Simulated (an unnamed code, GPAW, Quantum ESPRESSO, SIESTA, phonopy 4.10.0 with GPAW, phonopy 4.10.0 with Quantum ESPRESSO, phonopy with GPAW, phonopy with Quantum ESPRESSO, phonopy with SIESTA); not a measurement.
**BiClO (P4/nmm): frozen phonons in the unit cell**

Is this structure of BiClO (P4/nmm) stable at the zone centre, and do the programs agree?

Main program and level: Quantum ESPRESSO 7.5; DFT LDA, scalar-relativistic, plane waves, JTH PAW pseudopotentials (first level).

Most raw output is cut from this account.

## 1. The structure

It takes space group P4/nmm (No. 129, tetragonal). Conventional cell: a = 3.886 Å, b = 3.886 Å, c = 7.349 Å, α = 90.00°, β = 90.00°, γ = 90.00°. Nearest to Bi lie 4 O at 2.31 Å and 4 Cl at 3.06 Å. Cl has 4 Bi at 3.06 Å nearest. Nearest to O lie 4 Bi at 2.31 Å. Farther neighbours and most contacts between anions are not listed.

## 2. A first look

A cheap run with smearing and empty bands tells whether the crystal has a gap, which sets the smearing width and the k meshes later on.

This step: DFT LDA, scalar-relativistic, plane waves, PAW; PAW set soft_1 (unnamed code).

input.yaml

```yaml
crystal:
  lattice:
    - [3.88551, 0.0, 0.0]
    - [0.0, 3.88551, 0.0]
    - [0.0, 0.0, 7.3489]
  atoms:
    - { symbol: Bi, position: [0.5, 0.0, 0.32904] }
    - { symbol: Bi, position: [0.0, 0.5, 0.67096] }
    - { symbol: Cl, position: [0.0, 0.5, 0.1472] }
    - { symbol: Cl, position: [0.5, 0.0, 0.8528] }
    - { symbol: O, position: [0.0, 0.0, 0.5] }
    - { symbol: O, position: [0.5, 0.5, 0.5] }
kpoints:
  mp_grid: { grid: [6, 6, 4] }
hamiltonian:
  xc: lda
  pseudopotentials: { kind: paw, paw: { folder: soft_1 }, xc_functional: pbe }
scf:
  occupations: { method: gaussian, width: 0.1 }
output:
  forces: true
  stress: true
  eigenvalues: true
```

Run with:

```bash
$ dft run input.yaml --threads 4 --pin off --max-ram 9216MiB --backend cpu --events-out ev --progress --plain --runs-dir out
```

The job ended after 2.4 s (4 threads of Intel Xeon at 2.70GHz, shared host; peak memory 0.45 GiB; 5.8 s of CPU time).

Worked out from the results:

```
pressure          : -3.140 GPa
gap on the k-mesh : 2.557 eV
volume per atom   : 18.49 Å³
```

A gap of 2.6 eV opens on this mesh, so the crystal is taken as an insulator; the start stands at -3.1 GPa.

## 3. The level's own cell, Quantum ESPRESSO LDA

A level has its own equilibrium cell, which is sought here; levels that aren't relaxed below take the first one's cell. Plane waves with JTH PAW potentials: the basis doesn't move with the atoms and converges with the cutoff.

This step: DFT LDA, scalar-relativistic, plane waves, JTH PAW pseudopotentials (Quantum ESPRESSO 7.5).

relax.py

```python
import os
import numpy as np
from ase.io import read, write
from ase.calculators.espresso import Espresso, EspressoProfile
from ase.constraints import FixSymmetry
from ase.optimize import BFGS
from ase.filters import FrechetCellFilter

def calculator(label):
    return Espresso(profile=EspressoProfile(command='mpirun -n 4 pw.x -nk 4', pseudo_dir=os.path.abspath('pseudo')), directory=label,
                    pseudopotentials={'Bi': 'Bi.upf', 'Cl': 'Cl.upf', 'O': 'O.upf'}, kpts=(6, 6, 4),
                    input_data=dict(ecutwfc=68.0, ecutrho=340.0, occupations='smearing', smearing='gaussian', degauss=0.002, conv_thr=1e-10,
                                    mixing_beta=0.7, electron_maxstep=200, tprnfor=True, tstress=True, disk_io='none'))

atoms = read('POSCAR')
atoms.set_constraint(FixSymmetry(atoms, symprec=1e-3))
atoms.calc = calculator('relax')
opt = BFGS(FrechetCellFilter(atoms), trajectory='relax.traj')
if not opt.run(fmax=0.002, steps=80):
    raise RuntimeError('relaxation not converged')
print('cell', atoms.cell.cellpar().round(4), 'volume per atom', round(atoms.get_volume() / len(atoms), 4))
```

POSCAR

```
Bi Cl O 
 1.0000000000000000
     3.8855100000000000    0.0000000000000000    0.0000000000000000
     0.0000000000000000    3.8855100000000000    0.0000000000000000
     0.0000000000000000    0.0000000000000000    7.3489000000000004
 Bi  Cl  O  
   2   2   2
Direct
  0.5000000000000000  0.0000000000000000  0.3290400000000001
  0.0000000000000000  0.5000000000000000  0.6709600000000000
  0.0000000000000000  0.5000000000000000  0.1472000000000000
  0.5000000000000000  0.0000000000000000  0.8528000000000000
  0.0000000000000000  0.0000000000000000  0.5000000000000000
  0.5000000000000000  0.5000000000000000  0.5000000000000000
```

Run with:

```bash
$ python relax.py
```

Relaxation path:

```
step  energy less that of the first step (eV)  largest force (eV/Å)  volume (Å³)
   1                                   0.0000                0.1395       110.95
   2                                  -0.0070                0.1124       110.63
   3                                  -0.0312                0.3229       108.34
   4                                  -0.0338                0.2802       108.08
   5                                  -0.0392                0.0851       107.23
   6                                  -0.0395                0.0812       107.23
   7                                  -0.0416                0.0775       106.93
   8                                  -0.0423                0.0537       106.67
   9                                  -0.0424                0.0223       106.42
  10                                  -0.0425                0.0211       106.34
  11                                  -0.0427                0.0369       106.21
  12                                  -0.0430                0.0613       106.06
  13                                  -0.0436                0.0709       105.85
  14                                  -0.0441                0.0485       105.80
  15                                  -0.0443                0.0142       105.88
  16                                  -0.0444                0.0010       105.92
```

```
conventional cell, symmetrised  before  after  change
                         a (Å)   3.886  3.847  -1.0 %
                         b (Å)   3.886  3.847  -1.0 %
                         c (Å)   7.349  7.159  -2.6 %
              volume (Å³/atom)   18.49  17.65  -4.5 %
```

The atoms that moved most (Å, as changes of fractional coordinates times the final cell):

```
atom     dx     dy      dz  length
 Bi1  0.000  0.000  -0.027   0.027
 Bi2  0.000  0.000   0.027   0.027
 Cl4  0.000  0.000   0.018   0.018
 Cl3  0.000  0.000  -0.018   0.018
```

Final coordinates:

```
Bi Cl O
1.0
     3.84665    0.00000    0.00000
     0.00000    3.84665    0.00000
     0.00000    0.00000    7.15852
Bi Cl O
2 2 2
Cartesian
  1.9233 0.0000 2.3285
  0.0000 1.9233 4.8301
  0.0000 1.9233 1.0353
  1.9233 0.0000 6.1233
  0.0000 0.0000 3.5793
  1.9233 1.9233 3.5793
```

Numbers from this step:

* volume per atom: 17.65 Å³

The cutoff is raised for this step, since the stress converges more slowly than the forces and a low one would shrink the cell.

## 4. Forces on displaced atoms, Quantum ESPRESSO LDA (own cell)

At the zone centre all cells move alike, so single atoms of the unit cell are moved, by 0.02 Å along the few directions that symmetry leaves unlike.

forces.py

```python
import os
import numpy as np
from ase.io import read, write
from ase.calculators.espresso import Espresso, EspressoProfile
from glob import glob

def calculator(label):
    return Espresso(profile=EspressoProfile(command='mpirun -n 4 pw.x -nk 4', pseudo_dir=os.path.abspath('pseudo')), directory=label,
                    pseudopotentials={'Bi': 'Bi.upf', 'Cl': 'Cl.upf', 'O': 'O.upf'}, kpts=(6, 6, 4),
                    input_data=dict(ecutwfc=50.0, ecutrho=250.0, occupations='smearing', smearing='gaussian', degauss=0.002, conv_thr=1e-10,
                                    mixing_beta=0.7, electron_maxstep=200, tprnfor=True, tstress=False, disk_io='none'))

forces = []
for name in sorted(glob('POSCAR-*')):
    atoms = read(name, format='vasp')
    atoms.calc = calculator(name.replace('POSCAR', 'disp'))
    forces.append(atoms.get_forces())
    print(name, 'energy', round(atoms.get_potential_energy(), 6), 'eV  largest force', round(float(abs(forces[-1]).max()), 5), 'eV/A', flush=True)
np.save('forces.npy', np.array(forces))
```

POSCAR

```
Bi Cl O 
 1.0000000000000000
     3.8466543999999998    0.0000000000000000    0.0000000000000000
     0.0000000000000000    3.8466543999999998    0.0000000000000000
     0.0000000000000000    0.0000000000000000    7.1585213999999970
 Bi  Cl  O  
   2   2   2
Direct
  0.5000000000000000  0.0000000000000000  0.3252703000000000
  0.0000000000000000  0.5000000000000000  0.6747297000000000
  0.0000000000000000  0.5000000000000000  0.1446194000000000
  0.5000000000000000  0.0000000000000000  0.8553805999999999
  0.0000000000000000  0.0000000000000000  0.4999999999999999
  0.5000000000000000  0.5000000000000000  0.4999999999999999
```

displace.py

```python
import phonopy
from phonopy.interface.calculator import read_crystal_structure, write_supercells_with_displacements

cell, info = read_crystal_structure('POSCAR', interface_mode='vasp')
ph = phonopy.Phonopy(cell, supercell_matrix=[1, 1, 1], primitive_matrix='P')
ph.generate_displacements(distance=0.02)
write_supercells_with_displacements('vasp', ph.supercell, ph.supercells_with_displacements)
ph.save('phonopy_disp.yaml')
print(len(ph.supercells_with_displacements), 'displaced supercells of', len(ph.supercell), 'atoms')
```

Run with:

```bash
$ python displace.py
$ python forces.py
```

The largest force components lie between 0.064 and 0.26 eV/Å. The forces are taken at 50 Ry, well under the cutoff of the relaxation, so they carry a larger basis error.

## 5. Force constants by phonopy, Quantum ESPRESSO LDA (own cell)

Forces over shifts give the constants, symmetry fills in the rest, and the drift of the forces is removed so that the acoustic modes vanish at Γ.

phonons.py

```python
import numpy as np
import phonopy

ph = phonopy.load('phonopy_disp.yaml', produce_fc=False, is_nac=False)
f = np.load('forces.npy')
ph.forces = f - f.mean(axis=1, keepdims=True)
ph.produce_force_constants()
ph.symmetrize_force_constants()
ph.run_qpoints([[0, 0, 0]])
print('THz', np.round(ph.qpoints.frequencies[0], 3))
ph.set_irreps([0, 0, 0], degeneracy_tolerance=0.05)
ph.show_irreps()
```

Run with:

```bash
$ python phonons.py
```

Numbers from this step:

```
highest optical zone-centre mode (no LO-TO term) : 476.6 cm⁻¹
lowest optical zone-centre mode                  : 76.02 cm⁻¹
```

No LO-TO term; unit eigenvectors of the mass-weighted matrix. The modes at Γ (shares of kinetic energy by element, %):

```
mode  frequency (cm⁻¹)  Bi %  Cl %  O %
   1               0.0    80    14    6
   2               0.0    80    14    6
   3               0.0    80    14    6
   4              76.0   100     0    0
   5              76.0   100     0    0
   6             102.2    17    81    2
   7             102.2    17    81    2
   8             133.9    16    84    0
   9             150.7    78    22    0
  10             157.8     0   100    0
  11             157.8     0   100    0
  12             198.5    22    78    0
  13             301.2     3     6   92
  14             301.2     3     6   92
  15             403.1     0     0  100
  16             450.7     0     0  100
  17             450.7     0     0  100
  18             476.6     4     3   93
```

Displacements in mode 5 (76.0 cm⁻¹), the largest set to 1:
```
Bi1  0.01  1.00  0.00
Bi2 -0.01 -1.00  0.00
Cl3  0.00  0.11  0.00
Cl4  0.00 -0.11  0.00
O5   0.00 -0.10  0.00
O6   0.00  0.10  0.00
```

Displacements in mode 18 (476.6 cm⁻¹), the largest set to 1:
```
Bi1  0.00  0.00 -0.06
Bi2  0.00  0.00 -0.06
Cl3  0.00  0.00 -0.11
Cl4  0.00  0.00 -0.11
O5   0.00  0.00  1.00
O6   0.00  0.00  1.00
```

The lowest optical mode at Γ lies at 76 cm⁻¹.

## 6. Relaxing the cell, GPAW LDA

A level has its own equilibrium cell, which is sought here; levels that aren't relaxed below take the first one's cell. Plane waves don't move with the atoms and converge with the cutoff; the PAW setups add fixed atomic parts.

This step: DFT LDA, scalar-relativistic, plane waves, GPAW PAW setups (GPAW 26.7.0).

relax.py

```python
import os
import numpy as np
from ase.io import read, write
from gpaw import GPAW, PW, FermiDirac
from ase.constraints import FixSymmetry
from ase.optimize import BFGS
from ase.filters import FrechetCellFilter

def calculator(label):
    return GPAW(mode=PW(850), xc='LDA', kpts={'size': (6, 6, 4), 'gamma': True}, occupations=FermiDirac(0.01),
                convergence={'forces': 1e-4, 'density': 1e-7}, maxiter=200, txt=label + '.txt')

atoms = read('POSCAR')
atoms.set_constraint(FixSymmetry(atoms, symprec=1e-3))
atoms.calc = calculator('relax')
opt = BFGS(FrechetCellFilter(atoms), trajectory='relax.traj')
if not opt.run(fmax=0.002, steps=80):
    raise RuntimeError('relaxation not converged')
print('cell', atoms.cell.cellpar().round(4), 'volume per atom', round(atoms.get_volume() / len(atoms), 4))
```

POSCAR is that of step 4.

Run with:

```bash
$ mpirun -n 4 gpaw python relax.py
```

Relaxation path:

```
step  energy less that of the first step (eV)  largest force (eV/Å)  volume (Å³)
   1                                   0.0000                0.0187       105.92
   2                                   0.0000                0.0133       105.92
   3                                   0.0000                0.0074       105.91
   4                                   0.0000                0.0067       105.91
   5                                  -0.0001                0.0093       105.92
   6                                  -0.0001                0.0048       105.94
   7                                  -0.0001                0.0064       105.95
   8                                  -0.0001                0.0067       105.97
   9                                  -0.0001                0.0102       106.00
  10                                  -0.0001                0.0103       106.04
  11                                  -0.0001                0.0051       106.07
  12                                  -0.0002                0.0010       106.07
  13                                  -0.0002                0.0017       106.07
  14                                  -0.0002                0.0029       106.06
  15                                  -0.0001                0.0035       106.05
  16                                  -0.0001                0.0025       106.05
  17                                  -0.0001                0.0008       106.05
```

```
conventional cell, symmetrised  before  after  change
                         a (Å)   3.847  3.845  -0.1 %
                         b (Å)   3.847  3.845  -0.1 %
                         c (Å)   7.159  7.174  +0.2 %
              volume (Å³/atom)   17.65  17.67  +0.1 %
```

Final coordinates:

```
Bi Cl O
1.0
     3.84466    0.00000    0.00000
     0.00000    3.84466    0.00000
     0.00000    0.00000    7.17423
Bi Cl O
2 2 2
Direct
  0.50000 0.00000 0.32566
  0.00000 0.50000 0.67434
  0.00000 0.50000 0.14520
  0.50000 0.00000 0.85480
  0.00000 0.00000 0.50000
  0.50000 0.50000 0.50000
```

Worked out from the results:

* volume per atom: 17.67 Å³

Its volume is 0.1 % above that of the first level. The cutoff is raised for this step, since the stress converges more slowly than the forces and a low one would shrink the cell.

## 7. Displaced cells, GPAW LDA (own cell)

forces.py

```python
import os
import numpy as np
from ase.io import read, write
from gpaw import GPAW, PW, FermiDirac
from glob import glob
from ase.parallel import parprint, world

def calculator(label):
    return GPAW(mode=PW(650), xc='LDA', kpts={'size': (6, 6, 4), 'gamma': True}, occupations=FermiDirac(0.01),
                convergence={'forces': 1e-4, 'density': 1e-7}, maxiter=200, txt=label + '.txt')

forces = []
for name in sorted(glob('POSCAR-*')):
    atoms = read(name, format='vasp')
    atoms.calc = calculator(name.replace('POSCAR', 'disp'))
    forces.append(atoms.get_forces())
    parprint(name, 'energy', round(atoms.get_potential_energy(), 6), 'eV  largest force', round(float(abs(forces[-1]).max()), 5), 'eV/A', flush=True)
if world.rank == 0:
    np.save('forces.npy', np.array(forces))
```

POSCAR

```
Bi Cl O 
 1.0000000000000000
     3.8446625999999999    0.0000000000000000    0.0000000000000000
     0.0000000000000000    3.8446625999999999    0.0000000000000000
     0.0000000000000000    0.0000000000000000    7.1742348999999992
 Bi  Cl  O  
   2   2   2
Direct
  0.5000000000000000  0.0000000000000000  0.3256604000000000
  0.0000000000000000  0.5000000000000000  0.6743395999999999
  0.0000000000000000  0.5000000000000000  0.1451989000000000
  0.5000000000000000  0.0000000000000000  0.8548010999999999
  0.0000000000000000  0.0000000000000000  0.4999999999999999
  0.5000000000000000  0.5000000000000000  0.4999999999999999
```

displace.py is that of step 4.

Run with:

```bash
$ python displace.py
$ mpirun -n 4 gpaw python forces.py
```

Numbers from this step:

| Property | Result |
| --- | --- |
| net force left over, by displaced cell | 0, 0, 2.00e-5, 1.00e-5, 1.20e-4, 1.20e-4 eV/Å |

The largest force components lie between 0.064 and 0.26 eV/Å. The forces are taken at 650 eV, well under the cutoff of the relaxation, so they carry a larger basis error.

## 8. From forces to phonons, GPAW LDA (own cell)

phonons.py is that of step 5.

Run with:

```bash
$ python phonons.py
```

Numbers from this step:

```
highest optical zone-centre mode (no LO-TO term) : 476.1 cm⁻¹
lowest optical zone-centre mode                  : 74.41 cm⁻¹
```

No LO-TO term; unit eigenvectors of the mass-weighted matrix. The modes at Γ (shares of kinetic energy by element, %):

```
mode  frequency (cm⁻¹)  Bi %  Cl %  O %
   1               0.0    80    14    6
   2               0.0    80    14    6
   3               0.0    80    14    6
   4              74.4   100     0    0
   5              74.4   100     0    0
   6             100.4    17    80    3
   7             100.4    17    80    3
   8             133.4    16    84    0
   9             150.1    78    22    0
  10             156.4     0   100    0
  11             156.4     0   100    0
  12             198.0    22    78    0
  13             297.0     3     6   91
  14             297.0     3     6   91
  15             400.8     0     0  100
  16             451.7     0     0  100
  17             451.7     0     0  100
  18             476.1     4     3   93
```

The highest optical mode goes from 476.6 cm⁻¹ in the first level to 476.1 cm⁻¹, in a cell 0.1 % larger.

## 9. Side by side: Quantum ESPRESSO LDA JTH PAW 50 (own cell) and GPAW LDA 650 (own cell)

Modes are matched by rank at each shared wavevector, so modes of unlike symmetry can be paired where their order differs.

Worked out from the results:

* root-mean-square difference: 1.99 cm⁻¹
* largest difference: 4.2 cm⁻¹

The 12 of 15 modes that differ most. Frequencies side by side:

```
q (reciprocal lattice)  mode  Quantum ESPRESSO LDA JTH PAW 50 (own cell) (cm⁻¹)  GPAW LDA 650 (own cell) (cm⁻¹)
                 0 0 0     4                                              76.02                           74.41
                 0 0 0     5                                              76.02                           74.41
                 0 0 0     6                                              102.2                           100.4
                 0 0 0     7                                              102.2                           100.4
                 0 0 0     9                                              150.7                           150.1
                 0 0 0    10                                              157.8                           156.4
                 0 0 0    11                                              157.8                           156.4
                 0 0 0    13                                              301.2                             297
                 0 0 0    14                                              301.2                             297
                 0 0 0    15                                              403.1                           400.8
                 0 0 0    16                                              450.7                           451.7
                 0 0 0    17                                              450.7                           451.7
```

The largest difference on the solved modes is 4.2 cm⁻¹, 0.88 % of the first level's highest frequency, between 301 and 297 cm⁻¹ as paired by rank.

[end of part 1 of 2]

[Host names and launcher messages were left out of these logs when they were recorded.]

[Logs are printed without paths, hosts, clocks, repeated set-up lines and the standing remarks that a program may print on its own settings, such as how far it seeks lower states.]

[Hosts, paths, dates, database ids (printed as entryN), source tags and the programs' standing remarks are cut or masked in the printed files.]
